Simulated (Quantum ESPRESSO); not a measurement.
# Bands by layer and vacuum level of the (100) face of bcc Ba (6-atom slab), part 4 of 7

Aim: the bands that angle-resolved photoemission would see on the (100) face of bcc Ba (6-atom slab), and the vacuum level. Spin–orbit coupling is left out of the bands unless a step names it.

Quantum ESPRESSO 7.5; DFT, PBEsol, plane waves, ultrasoft GBRV pseudopotentials, scalar-relativistic.

So far, work function, upper face (eV): step 5 (planar potential and vacuum level) 2.41.

### 6. Projected DOS and spectra

projwfc.x splits the states by atom and shell, which the spectra need, since each shell has its own cross section.

File projwfc.in:

```
&projwfc
  prefix = 'pes'
  outdir = './tmp'
  filpdos = 'pes'
  ngauss = 0
  degauss = 0.01102
  DeltaE = 0.05
  Emin = -28.02
  Emax = 13.98
/
```

Launch:

```console
> OMP_NUM_THREADS=1 mpirun -n 4 projwfc.x -in projwfc.in > projwfc.out
```

What it wrote:

```text
[banner, memory and clock lines left out]
Program PROJWFC v.7.5 starts

          URL

     ./tmp/pes.save/

     IMPORTANT: XC functional enforced from input :
     Exchange-correlation= PBESOL
                           (   1   4  10   8   0   0   0)
     Any further DFT definition will be discarded
     Please, verify this is what you really want

     negative rho (up, down):  5.377E-01 0.000E+00

     Gaussian broadening (read from input): ngauss,degauss=   0    0.011020

     Calling projwave ....
     one sub-group per band group will be used

     linear algebra parallelized on   4 procs

  Problem Sizes
  natomwfc =           78
  nx       =           39
  nbnd     =           51
  nkstot   =           15
  npwx     =         5249
  nkb      =          150

     Atomic states used for projection
     (read from pseudopotential files):

     state #   1: atom   1 (Ba ), wfc  1 (l=0 m= 1)
     state #   2: atom   1 (Ba ), wfc  2 (l=1 m= 1)
     state #   3: atom   1 (Ba ), wfc  2 (l=1 m= 2)
     state #   4: atom   1 (Ba ), wfc  2 (l=1 m= 3)
     state #   5: atom   1 (Ba ), wfc  3 (l=2 m= 1)
     state #   6: atom   1 (Ba ), wfc  3 (l=2 m= 2)
     state #   7: atom   1 (Ba ), wfc  3 (l=2 m= 3)
     state #   8: atom   1 (Ba ), wfc  3 (l=2 m= 4)
     state #   9: atom   1 (Ba ), wfc  3 (l=2 m= 5)
     state #  10: atom   1 (Ba ), wfc  4 (l=0 m= 1)
     state #  11: atom   1 (Ba ), wfc  5 (l=1 m= 1)
     state #  12: atom   1 (Ba ), wfc  5 (l=1 m= 2)
     state #  13: atom   1 (Ba ), wfc  5 (l=1 m= 3)
     state #  14: atom   2 (Ba ), wfc  1 (l=0 m= 1)
     state #  15: atom   2 (Ba ), wfc  2 (l=1 m= 1)
     state #  16: atom   2 (Ba ), wfc  2 (l=1 m= 2)
[...]
state #  71: atom   6 (Ba ), wfc  3 (l=2 m= 2)
     state #  72: atom   6 (Ba ), wfc  3 (l=2 m= 3)
     state #  73: atom   6 (Ba ), wfc  3 (l=2 m= 4)
     state #  74: atom   6 (Ba ), wfc  3 (l=2 m= 5)
     state #  75: atom   6 (Ba ), wfc  4 (l=0 m= 1)
     state #  76: atom   6 (Ba ), wfc  5 (l=1 m= 1)
     state #  77: atom   6 (Ba ), wfc  5 (l=1 m= 2)
     state #  78: atom   6 (Ba ), wfc  5 (l=1 m= 3)

 k =   0.0000000000  0.0000000000  0.0000000000
==== e(   1) =   -27.48575 eV ====
     psi = 0.459*[#   1]+0.459*[#  66]+0.027*[#  24]+0.027*[#  63]+0.008*[#  23]
          +0.008*[#  62]+0.003*[#  37]+0.003*[#  50]
    |psi|^2 = 1.000
==== e(   2) =   -27.48575 eV ====
     psi = 0.461*[#   1]+0.461*[#  66]+0.025*[#  24]+0.025*[#  63]+0.009*[#  23]
          +0.009*[#  62]+0.002*[#  36]+0.002*[#  49]
    |psi|^2 = 1.000
==== e(   3) =   -26.74206 eV ====
     psi = 0.343*[#  27]+0.343*[#  40]+0.099*[#  14]+0.099*[#  53]+0.026*[#  24]
          +0.026*[#  63]+0.009*[#  11]+0.009*[#  76]+0.007*[#  23]+0.007*[#  62]
          +0.007*[#  10]+0.007*[#  75]+0.005*[#  37]+0.005*[#  50]+0.005*[#  36]
          +0.005*[#  49]
    |psi|^2 = 1.000
==== e(   4) =   -26.71339 eV ====
     psi = 0.231*[#  27]+0.231*[#  40]+0.192*[#  14]+0.192*[#  53]+0.052*[#  37]
          +0.052*[#  50]+0.010*[#  11]+0.010*[#  76]+0.006*[#  10]+0.006*[#  24]
          +0.006*[#  63]+0.006*[#  75]+0.003*[#  36]+0.003*[#  49]
    |psi|^2 = 1.000
==== e(   5) =   -26.66739 eV ====
     psi = 0.345*[#  14]+0.345*[#  53]+0.089*[#  27]+0.089*[#  40]+0.027*[#  37]
          +0.027*[#  50]+0.010*[#  23]+0.010*[#  62]+0.010*[#  36]+0.010*[#  49]
          +0.009*[#  11]+0.009*[#  76]+0.005*[#  24]+0.005*[#  63]+0.004*[#  10]
          +0.004*[#  75]
    |psi|^2 = 1.000
==== e(   6) =   -26.65786 eV ====
     psi = 0.240*[#  14]+0.240*[#  53]+0.210*[#  27]+0.210*[#  40]+0.023*[#  36]
          +0.023*[#  49]+0.011*[#  23]+0.011*[#  62]+0.007*[#  24]+0.007*[#  63]
          +0.006*[#  11]+0.006*[#  76]+0.003*[#  10]+0.003*[#  75]+0.002*[#  37]
          +0.002*[#  50]
    |psi|^2 = 1.000
==== e(   7) =   -12.66229 eV ====
     psi = 0.484*[#   2]+0.484*[#  67]+0.005*[#  15]+0.005*[#  54]+0.004*[#  23]
          +0.004*[#  62]+0.002*[#  37]+0.002*[#  50]+0.001*[#  18]+0.001*[#  57]

    |psi|^2 = 1.000
==== e(   8) =   -12.66166 eV ====
     psi = 0.486*[#   2]+0.486*[#  67]+0.005*[#  15]+0.005*[#  54]+0.004*[#  23]
          +0.004*[#  62]+0.001*[#  37]+0.001*[#  50]+0.001*[#  18]+0.001*[#  31]
          +0.001*[#  44]+0.001*[#  57]
    |psi|^2 = 1.000
==== e(   9) =   -12.56011 eV ====
     psi = 0.239*[#   3]+0.239*[#   4]+0.239*[#  68]+0.239*[#  69]+0.006*[#  12]
          +0.006*[#  13]+0.006*[#  77]+0.006*[#  78]+0.004*[#  16]+0.004*[#  17]
          +0.004*[#  55]+0.004*[#  56]
    |psi|^2 = 1.000
==== e(  10) =   -12.56011 eV ====
     psi = 0.239*[#   3]+0.239*[#   4]+0.239*[#  68]+0.239*[#  69]+0.006*[#  12]
          +0.006*[#  13]+0.006*[#  77]+0.006*[#  78]+0.004*[#  16]+0.004*[#  17]
          +0.004*[#  55]+0.004*[#  56]
    |psi|^2 = 1.000
==== e(  11) =   -12.56001 eV ====
     psi = 0.239*[#   3]+0.239*[#   4]+0.239*[#  68]+0.239*[#  69]+0.006*[#  12]
          +0.006*[#  13]+0.006*[#  77]+0.006*[#  78]+0.004*[#  16]+0.004*[#  17]
          +0.004*[#  55]+0.004*[#  56]
    |psi|^2 = 1.000
==== e(  12) =   -12.56001 eV ====
     psi = 0.239*[#   3]+0.239*[#   4]+0.239*[#  68]+0.239*[#  69]+0.006*[#  12]
          +0.006*[#  13]+0.006*[#  77]+0.006*[#  78]+0.004*[#  16]+0.004*[#  17]
          +0.004*[#  55]+0.004*[#  56]
    |psi|^2 = 1.000
==== e(  13) =   -12.00252 eV ====
     psi = 0.181*[#  29]+0.181*[#  30]+0.181*[#  42]+0.181*[#  43]+0.064*[#  16]
          +0.064*[#  17]+0.064*[#  55]+0.064*[#  56]+0.001*[#  19]+0.001*[#  20]
          +0.001*[#  58]+0.001*[#  59]+0.001*[#   3]+0.001*[#   4]+0.001*[#  68]
          +0.001*[#  69]
    |psi|^2 = 1.000
==== e(  14) =   -12.00252 eV ====
     psi = 0.181*[#  29]+0.181*[#  30]+0.181*[#  42]+0.181*[#  43]+0.064*[#  16]
          +0.064*[#  17]+0.064*[#  55]+0.064*[#  56]+0.001*[#  19]+0.001*[#  20]
[...]
+0.001*[#  69]
    |psi|^2 = 1.000
==== e(  15) =   -11.98367 eV ====
     psi = 0.373*[#  28]+0.373*[#  41]+0.117*[#  15]+0.117*[#  54]+0.004*[#  18]
[...]
|psi|^2 = 1.000
==== e(  16) =   -11.97666 eV ====
     psi = 0.323*[#  15]+0.323*[#  54]+0.154*[#  28]+0.154*[#  41]+0.006*[#  36]
[...]
+0.002*[#  70]+0.001*[#  24]+0.001*[#  63]
    |psi|^2 = 1.000
[...]
+0.001*[#  13]+0.001*[#  77]+0.001*[#  78]
[...]
+0.001*[#  13]+0.001*[#  77]+0.001*[#  78]
[...]
+0.002*[#  11]+0.002*[#  76]+0.001*[#  37]+0.001*[#  50]
[...]
+0.001*[#  32]+0.001*[#  33]+0.001*[#  45]+0.001*[#  46]
[...]
+0.001*[#  32]+0.001*[#  33]+0.001*[#  45]+0.001*[#  46]
[...]
+0.003*[#  76]
[...]
+0.005*[#  65]
[...]
+0.005*[#  65]
[...]
+0.003*[#  66]+0.001*[#   2]+0.001*[#  67]
[...]
+0.002*[#  76]
[...]
+0.007*[#  23]+0.007*[#  62]+0.003*[#  28]+0.003*[#  41]
[...]
+0.071*[#  73]
[...]
+0.003*[#   2]+0.003*[#  67]
[...]
+0.057*[#  47]
[...]
+0.019*[#  60]
[...]
+0.003*[#  62]+0.001*[#  15]+0.001*[#  54]
[...]
+0.066*[#  60]
[...]
+0.001*[#  78]
[...]
+0.001*[#  78]
[...]
+0.070*[#  74]
[...]
+0.019*[#  71]+0.019*[#  72]
[...]
+0.019*[#  71]+0.019*[#  72]
[...]
+0.001*[#  16]+0.001*[#  17]+0.001*[#  55]+0.001*[#  56]
[...]
+0.001*[#  16]+0.001*[#  17]+0.001*[#  55]+0.001*[#  56]
[...]
+0.002*[#  12]+0.002*[#  13]+0.002*[#  77]+0.002*[#  78]
[...]
+0.002*[#  12]+0.002*[#  13]+0.002*[#  77]+0.002*[#  78]
[...]
k =   0.0000000000  0.1250000000  0.0000000000
[...]
+0.001*[#  36]+0.001*[#  49]
[...]
+0.002*[#  64]+0.002*[#  65]
[...]
+0.003*[#  64]+0.003*[#  65]+0.002*[#  36]+0.002*[#  49]
[...]
+0.001*[#  77]+0.001*[#  78]
[...]
+0.003*[#  62]+0.003*[#  37]+0.003*[#  50]+0.001*[#  18]
[...]
+0.003*[#  62]+0.001*[#  37]+0.001*[#  50]
[...]
+0.003*[#  55]+0.003*[#  56]
[...]
+0.003*[#  55]+0.003*[#  56]
[...]
+0.001*[#  10]+0.001*[#  37]+0.001*[#  50]+0.001*[#  75]
[...]
+0.001*[#  68]+0.001*[#  69]
[...]
+0.001*[#  78]+0.001*[#   5]+0.001*[#  70]
[...]
+0.001*[#  32]+0.001*[#  33]+0.001*[#  45]+0.001*[#  46]
[...]
+0.001*[#  13]+0.001*[#  77]+0.001*[#  78]
[...]
+0.001*[#  32]+0.001*[#  33]+0.001*[#  45]+0.001*[#  46]
[...]
+0.001*[#  32]+0.001*[#  33]+0.001*[#  45]+0.001*[#  46]
[...]
+0.001*[#  51]+0.001*[#  52]
[...]
+0.003*[#  65]+0.001*[#  12]+0.001*[#  13]
[...]
+0.001*[#  49]+0.001*[#  62]+0.001*[#   2]+0.001*[#  67]
[...]
+0.001*[#  13]+0.001*[#  77]+0.001*[#  78]
[...]
+0.002*[#  72]+0.001*[#  10]+0.001*[#  75]
[...]
+0.017*[#  59]+0.005*[#   9]+0.005*[#  74]
[...]
+0.009*[#  46]+0.002*[#   9]+0.002*[#  74]
[...]
+0.002*[#  65]+0.001*[#  18]+0.001*[#  57]
[...]
+0.001*[#  18]+0.001*[#  57]
[...]
k =   0.0000000000  0.2500000000  0.0000000000
[...]
k =   0.0000000000  0.3750000000  0.0000000000
[...]
+0.002*[#  19]+0.002*[#  20]+0.002*[#  58]+0.002*[#  59]
[...]
+0.001*[#  55]+0.001*[#  56]
[...]
+0.001*[#  78]
[...]
+0.030*[#  19]+0.030*[#  20]+0.030*[#  58]+0.030*[#  59]+0.018*[#  23
[... cut ...]
#  20]+0.009*[#  58]+0.009*[#  59]+0.006*[#  24]+0.006*[#  63]
[...]
+0.002*[#  54]+0.001*[#  37]+0.001*[#  50]
[...]
+0.001*[#  17]+0.001*[#  55]+0.001*[#  56]
[...]
+0.001*[#  17]+0.001*[#  55]+0.001*[#  56]
[...]
+0.001*[#  36]+0.001*[#  49]
[...]
+0.001*[#  36]+0.001*[#  49]
[...]
+0.002*[#   5]+0.002*[#  70]+0.001*[#  18]+0.001*[#  57]
[...]
+0.002*[#   5]+0.002*[#  70]+0.001*[#  18]+0.001*[#  57]
[...]
+0.001*[#   5]
[...]
+0.001*[#   5]
[...]
+0.002*[#  77]+0.002*[#  78]+0.001*[#  28]+0.001*[#  41]
[...]
+0.002*[#  77]+0.002*[#  78]+0.001*[#  28]+0.001*[#  41]
[...]
+0.003*[#  77]+0.003*[#  78]+0.002*[#  24]+0.002*[#  63]
[...]
+0.003*[#  77]+0.003*[#  78]+0.002*[#  24]+0.002*[#  63]
[...]
+0.001*[#  39]+0.001*[#  51]+0.001*[#  52]
[...]
k =   0.3750000000  0.3750000000  0.0000000000
[...]
+0.002*[#  78]
[...]
+0.002*[#  78]
[...]
+0.002*[#  11]+0.002*[#  76]
[...]
+0.002*[#  76]
[...]
+0.001*[#  33]
[...]
+0.001*[#  11]+0.001*[#  76]
[...]
+0.001*[#  11]+0.001*[#  76]
[...]
+0.002*[#  59]+0.001*[#   8]+0.001*[#  73]
    |psi|^2 = 1.000
==== e(  10) =   -12.62631 eV ====
     psi = 0.236*[#   3]+0.236*[#   4]+0.236*[#  68]+0.236*[#  69]+0.005*[#  16]
[...]
+0.002*[#  59]+0.001*[#   8]+0.001*[#  73]
    |psi|^2 = 1.000
==== e(  11) =   -12.62186 eV ====
     psi = 0.217*[#   3]+0.217*[#   4]+0.217*[#  68]+0.217*[#  69]+0.047*[#   2]
[...]
+0.001*[#  10]+0.001*[#  75]
    |psi|^2 = 1.000
==== e(  12) =   -12.62185 eV ====
     psi = 0.218*[#   3]+0.218*[#   4]+0.218*[#  68]+0.218*[#  69]+0.045*[#   2]
[...]
+0.001*[#  10]+0.001*[#  75]
    |psi|^2 = 1.000
==== e(  13) =   -12.12204 eV ====
     psi = 0.170*[#  29]+0.170*[#  30]+0.170*[#  42]+0.170*[#  43]+0.059*[#  16]
[...]
+0.002*[#  47]
    |psi|^2 = 1.000
==== e(  14) =   -12.10320 eV ====
     psi = 0.166*[#  29]+0.166*[#  30]+0.166*[#  42]+0.166*[#  43]+0.048*[#  15]
[...]
+0.001*[#  59]+0.001*[#  23]+0.001*[#  62]
    |psi|^2 = 1.000
==== e(  15) =   -12.05054 eV ====
     psi = 0.098*[#  28]+0.098*[#  41]+0.082*[#  15]+0.082*[#  54]+0.075*[#  29]
[...]
+0.001*[#  50]+0.001*[#  74]+0.001*[#  24]+0.001*[#  38]+0.001*[#  39]
          +0.001*[#  51]+0.001*[#  52]+0.001*[#  63]
    |psi|^2 = 1.000
==== e(  16) =   -11.99037 eV ====
     psi = 0.134*[#  16]+0.134*[#  17]+0.134*[#  55]+0.134*[#  56]+0.099*[#  29]
          +0.099*[#  30]+0.099*[#  42]+0.099*[#  43]+0.005*[#   3]+0.005*[#   4]
          +0.005*[#  68]+0.005*[#  69]+0.005*[#  32]+0.005*[#  33]+0.005*[#  45]
          +0.005*[#  46]+0.002*[#  12]+0.002*[#  13]+0.002*[#  25]+0.002*[#  26]
          +0.002*[#  64]+0.002*[#  65]+0.002*[#  77]+0.002*[#  78]+0.001*[#   6]
          +0.001*[#   7]+0.001*[#  19]+0.001*[#  20]+0.001*[#  58]+0.001*[#  59]
          +0.001*[#  71]+0.001*[#  72]+0.001*[#  21]+0.001*[#  60]
    |psi|^2 = 1.000
==== e(  17) =   -11.93989 eV ====
     psi = 0.280*[#  28]+0.280*[#  41]+0.072*[#  16]+0.072*[#  17]+0.072*[#  55]
          +0.072*[#  56]+0.042*[#  15]+0.042*[#  54]+0.006*[#  35]+0.006*[#  48]
          +0.005*[#  11]+0.005*[#  76]+0.004*[#   2]+0.004*[#  67]+0.002*[#   3]
          +0.002*[#   4]+0.003*[#  22]+0.003*[#  61]+0.0
```

Run time: 3 s. Hardware: 4 MPI ranks of Arm Neoverse V1, shared host.

This step gave:

```
zero of energy                                 : Fermi level
share of occupied states in no projected shell : 4.00e-4 of the occupied states in the window
DOS at the Fermi level                         : 7.204 states/eV/cell
```

The DOS has structure finer than the step of the table below, so its rows give means over 1 eV, whole bins alone (the curve runs from -29.9 to 2.31 eV). Peaks (eV: height): total -28.7: 28.4, -14.6: 41.1, -13.8: 48.4, 0.8: 21.4; Ba 5d -0.2: 8.84, 0.8: 16.5, 1.4: 14.7; Ba 6p -28.7: 2.04, -0.7: 2.40, 0.8: 4.45, 1.4: 3.94; Ba 6s -28.7: 0.576, -2.0: 1.37, -1.2: 1.67, -0.7: 2.46; Ba 5p -14.6: 39.9, -13.8: 46.1.

The DOS by E, zero at the Fermi level; means over each step; values in states/eV/cell:

| E (eV) | total | Ba 5d | Ba 6p | Ba 6s | Ba 5p | Ba 5s |
| --- | --- | --- | --- | --- | --- | --- |
| -29 | 9.84 | 0.141 | 0.648 | 0.173 | 0.00271 | 8.87 |
| -28 | 0.658 | 0.0108 | 0.0427 | 0.0153 | 1.3e-4 | 0.588 |
| -27 | 0 | 0 | 0 | 0 | 0 | 0 |
| -26 | 0 | 0 | 0 | 0 | 0 | 0 |
| -25 | 0 | 0 | 0 | 0 | 0 | 0 |
| -24 | 0 | 0 | 0 | 0 | 0 | 0 |
| -23 | 0 | 0 | 0 | 0 | 0 | 0 |
| -22 | 0 | 0 | 0 | 0 | 0 | 0 |
| -21 | 0 | 0 | 0 | 0 | 0 | 0 |
| -20 | 0 | 0 | 0 | 0 | 0 | 0 |
| -19 | 0 | 0 | 0 | 0 | 0 | 0 |
| -18 | 0 | 0 | 0 | 0 | 0 | 0 |
| -17 | 0 | 0 | 0 | 0 | 0 | 0 |
| -16 | 0 | 0 | 0 | 0 | 0 | 0 |
| -15 | 9.31 | 0.0634 | 0.183 | 0.0345 | 9.03 | 0 |
| -14 | 26.1 | 0.304 | 0.788 | 0.141 | 24.9 | 0 |
| -13 | 0.603 | 0.00400 | 0.0252 | 0.00151 | 0.573 | 0 |
| -12 | 0 | 0 | 0 | 0 | 0 | 0 |
| -11 | 0 | 0 | 0 | 0 | 0 | 0 |
| -10 | 0 | 0 | 0 | 0 | 0 | 0 |
| -9 | 0 | 0 | 0 | 0 | 0 | 0 |
| -8 | 0 | 0 | 0 | 0 | 0 | 0 |
| -7 | 0 | 0 | 0 | 0 | 0 | 0 |
| -6 | 0 | 0 | 0 | 0 | 0 | 0 |
| -5 | 0 | 0 | 0 | 0 | 0 | 0 |
| -4 | 0 | 0 | 0 | 0 | 0 | 0 |
| -3 | 0.0746 | 1.7e-4 | 0.00647 | 0.0680 | 0 | 0 |
| -2 | 1.33 | 0.0502 | 0.380 | 0.895 | 0 | 0 |
| -1 | 5.34 | 2.03 | 1.58 | 1.71 | 0 | 0 |
| 0 | 10.8 | 7.85 | 2.12 | 0.754 | 0 | 0 |
| 1 | 17.9 | 13.9 | 3.46 | 0.264 | 0 | 0 |

Sums over each group's atoms; a table of it gives point samples, which can step over narrow peaks. Table of DOS of the group by E, zero at the Fermi level; 7 of 25 lines; values in states/eV:

| E (eV) | other layers: Ba 5d | layer 1: Ba 5d | layer 3: Ba 5d | middle: Ba 5d | layer 2: Ba 5d | other layers: Ba 6p | other layers: Ba 6s |
| --- | --- | --- | --- | --- | --- | --- | --- |
| -16 | 0 | 0 | 0 | 0 | 0 | 0 | 0 |
| -14 | 0.126 | 0.0478 | 0.115 | 0.115 | 0.0778 | 0.237 | 0.0606 |
| -12 | 0 | 0 | 0 | 0 | 0 | 0 | 0 |
| -10 | 0 | 0 | 0 | 0 | 0 | 0 | 0 |
| -8 | 0 | 0 | 0 | 0 | 0 | 0 | 0 |
| -6 | 0 | 0 | 0 | 0 | 0 | 0 | 0 |
| -4 | 0 | 0 | 0 | 0 | 0 | 0 | 0 |
| -2 | 0.0125 | 0.00699 | 0.00700 | 0.00700 | 0.00553 | 0.120 | 0.398 |
| 0 | 2.16 | 0.965 | 0.991 | 0.991 | 1.19 | 0.519 | 0.228 |
| 2 | 2.51 | 1.87 | 0.740 | 0.740 | 0.645 | 0.540 | 0.0893 |

Simulated valence spectra by photon energy, shown to 13 eV, since a deeper line would dwarf them at some energies; the 100 % can be that line's tail at the edge; this run's widths, added to any smearing of the DOS itself: Gaussian 0.6 eV, Lorentzian 0.2 eV plus 0.05 an eV of depth. The intensity by binding energy, zero at the Fermi level; values in % of the maximum within 13 eV:

| binding energy (eV) | 21.2 eV | 40.8 eV | 1486.7 eV | 9251.7 eV |
| --- | --- | --- | --- | --- |
| -1 | 2.64 | 3.30 | 1.63 | 0.957 |
| 0 | 68.9 | 68.8 | 27.1 | 8.71 |
| 1 | 40.4 | 41.5 | 19.6 | 10.2 |
| 2 | 3.65 | 5.65 | 4.21 | 4.38 |
| 3 | 0.791 | 2.11 | 1.58 | 1.54 |
| 4 | 0.366 | 1.84 | 1.40 | 1.32 |
| 5 | 0.216 | 2.00 | 1.58 | 1.52 |
| 6 | 0.144 | 2.36 | 1.90 | 1.85 |
| 7 | 0.102 | 2.95 | 2.41 | 2.34 |
| 8 | 0.0766 | 3.87 | 3.20 | 3.11 |
| 9 | 0.0596 | 5.37 | 4.50 | 4.36 |
| 10 | 0.0476 | 8.01 | 6.89 | 6.67 |
| 11 | 0.0390 | 13.3 | 12.0 | 11.7 |
| 12 | - | 26.8 | 26.8 | 26.2 |

Maxima picked by a test of local sharpness, so broad peaks and shoulders can be missing; peaks within 0.45 eV of a curve's cut are left out. Valence peaks, by row:

| photon energy (eV) | binding energy (eV) | height (% of the maximum within 13 eV) | main shell | its share (%) |
| --- | --- | --- | --- | --- |
| 21.2 | 0.3639 | 100 | Ba 5d | 98.51 |
| 40.8 | 29.31 | 11.46 | Ba 5s | 85.33 |
| 40.8 | 14.56 | 544.9 | Ba 5p | 99.53 |
| 40.8 | 0.3639 | 100 | Ba 5d | 95.47 |
| 1487 | 28.96 | 80.15 | Ba 5s | 98.41 |
| 1487 | 14.06 | 333.3 | Ba 5p | 99.34 |
| 1487 | 0.3639 | 40.23 | Ba 5d | 87.26 |
| 9252 | 28.86 | 130.2 | Ba 5s | 99.21 |
| 9252 | 14.01 | 320.4 | Ba 5p | 99.54 |
| 9252 | 0.4639 | 14.21 | Ba 5d | 49.71 |

Sums over each group's atoms; left-over states aren't shared out by site. Site centres, by row:

| group | element | shell | occupied states | centre of occupied part (eV) | centre up to the window's top (eV) |
| --- | --- | --- | --- | --- | --- |
| layer 1 | Ba | 5s | 1.87 | -29.46 | -29.46 |
| layer 1 | Ba | 6s | 0.7042 | -2.196 | -1.432 |
| layer 1 | Ba | 5p | 5.822 | -14.59 | -14.59 |
| layer 1 | Ba | 6p | 0.6488 | -6.44 | -0.9034 |
| layer 1 | Ba | 5d | 0.8045 | -1.751 | 0.8337 |
| layer 2 | Ba | 5s | 1.786 | -28.66 | -28.66 |
| layer 2 | Ba | 6s | 0.5724 | -3.942 | -3.502 |
| layer 2 | Ba | 5p | 5.712 | -13.84 | -13.84 |
| layer 2 | Ba | 6p | 0.8746 | -8.698 | -4.495 |
| layer 2 | Ba | 5d | 1.179 | -2.055 | 0.2231 |
| layer 3 | Ba | 5s | 1.78 | -28.68 | -28.68 |
| layer 3 | Ba | 6s | 0.561 | -3.958 | -3.414 |
| layer 3 | Ba | 5p | 5.703 | -13.86 | -13.86 |
| layer 3 | Ba | 6p | 0.8165 | -9.086 | -4.622 |
| layer 3 | Ba | 5d | 1.127 | -2.127 | 0.2712 |
| middle | Ba | 5s | 1.78 | -28.68 | -28.68 |
| middle | Ba | 6s | 0.561 | -3.958 | -3.414 |
| middle | Ba | 5p | 5.703 | -13.86 | -13.86 |
| middle | Ba | 6p | 0.8165 | -9.086 | -4.622 |
| middle | Ba | 5d | 1.127 | -2.127 | 0.2712 |
| other layers | Ba | 5s | 3.655 | -29.07 | -29.07 |
| other layers | Ba | 6s | 1.277 | -2.979 | -2.281 |
| other layers | Ba | 5p | 11.53 | -14.22 | -14.22 |
| other layers | Ba | 6p | 1.523 | -7.736 | -2.323 |
| other layers | Ba | 5d | 1.984 | -1.932 | 0.5846 |

Window up to 2.3 eV. Shell moments, by row:

| element | shell | occupied states an atom | centre of occupied part (eV) | rms width of occupied part (eV) | centre up to the window's top (eV) | rms width up to the window's top (eV) |
| --- | --- | --- | --- | --- | --- | --- |
| Ba | 5s | 1.812 | -28.94 | 0.3905 | -28.94 | 0.3905 |
| Ba | 6s | 0.6125 | -3.278 | 6.785 | -2.609 | 6.466 |
| Ba | 5p | 5.745 | -14.1 | 0.4203 | -14.1 | 0.4203 |
| Ba | 6p | 0.78 | -8.207 | 10.53 | -2.951 | 8.318 |
| Ba | 5d | 1.037 | -2.003 | 5.475 | 0.493 | 2.791 |

(Continued in part 5 of 7.)

[Logs are printed without paths, hosts, clocks, repeated set-up lines and the standing remarks that a program may print on its own settings, such as how far it seeks lower states.]

[Hosts, paths, dates, database ids (printed as entryN), source tags and the programs' standing remarks are cut or masked in the printed files.]

[Maps of the electrostatic potential energy from the unnamed code leave out the sawtooth potential of an applied field or a dipole correction, so their vacuum need not be flat; work functions include it.]
